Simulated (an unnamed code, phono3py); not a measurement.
Computed results, one entry a study.

## CaO (Lime, Fm-3m): thermal conductivity with phono3py

The structure is cubic, space group Fm-3m (No. 225). The conventional cell has a = 4.708 Å, b = 4.708 Å, c = 4.708 Å, α = 90.00°, β = 90.00°, γ = 90.00°. Nearest to Ca lie 6 O at 2.35 Å. Nearest to O lie 6 Ca at 2.35 Å. Farther neighbours and most contacts between anions are not listed.

```xyz
2
Lattice="0.0000 2.3540 2.3540 2.3540 0.0000 2.3540 2.3540 2.3540 0.0000" Properties=species:S:1:pos:R:3 pbc="T T T"
Ca    0.0000    0.0000    0.0000
O     2.3540    2.3540    2.3540
```

```
method                                           : DFT LDA, scalar-relativistic, plane waves, PAW; phono3py on the unnamed code's force constants (and 1 further level or step)
program                                          : phono3py 4.10.0 and the unnamed code
settings of one run                              : third order supercell 3×3×3, 6×6×6 supercell, pair cutoff 3.479 Å, dipole term on, q-mesh of the transport sums 23×23×23, isotopes natural, solver RTA, delta function tetrahedron
cost                                             : 19 runs, 32 min in all on 4 threads of Arm Neoverse V1, shared host (the runs of this entry)
notes                                            : The last step of the mesh series (21 to 27) moves κ at 300 K by -0.3 %, while the coarsest mesh gives 84 % of the densest value. A measured thermal conductivity near room temperature is 27 W/m/K (arXiv:1611.05714); the calculated 37.1 W/m/K differs by +37 %. The relaxed cell is 6 % smaller in volume than the database cell, which stiffens most phonons and usually raises κ; no run here tested that. Four-phonon, defect and boundary scattering, which are left out, would lower the calculated value; thermal expansion is left out too.
κ at 300 K, RTA, natural isotopes, mesh 23×23×23 : 36.8 W/m/K
κ at 300 K, RTA, pure, mesh 23×23×23             : 39.3 W/m/K
κ at 300 K, LBTE, mesh 13×13×13                  : 37.1 W/m/K
κ at 300 K, with coherences, mesh 23×23×23       : 37.0 W/m/K
κ at 300 K, no dipole term, mesh 23×23×23        : 36.8 W/m/K
```

On these constants κ of CaO (Lime) at 300 K is 36.8 W/(m K) in the base run, by relaxation time; smearing and coherences move that between 31.8 and 37.2. The full solution gives 37.1 W/(m K) (phono3py, mesh 13×13×13). On the same constants and mesh the unnamed code's figure, which includes its coherence part, and phono3py's, which doesn't, differ by up to 1.8 %; with phono3py's own coherence part added, which is defined differently, the largest difference is 0.043 %.

[Logs are printed without paths, hosts, clocks, repeated set-up lines and the standing remarks that a program may print on its own settings, such as how far it seeks lower states.]

[Hosts, paths, dates, database ids (printed as entryN), source tags and the programs' standing remarks are cut or masked in the printed files.]

[A step with changed settings may run another functional than the one named; its input shows which.]
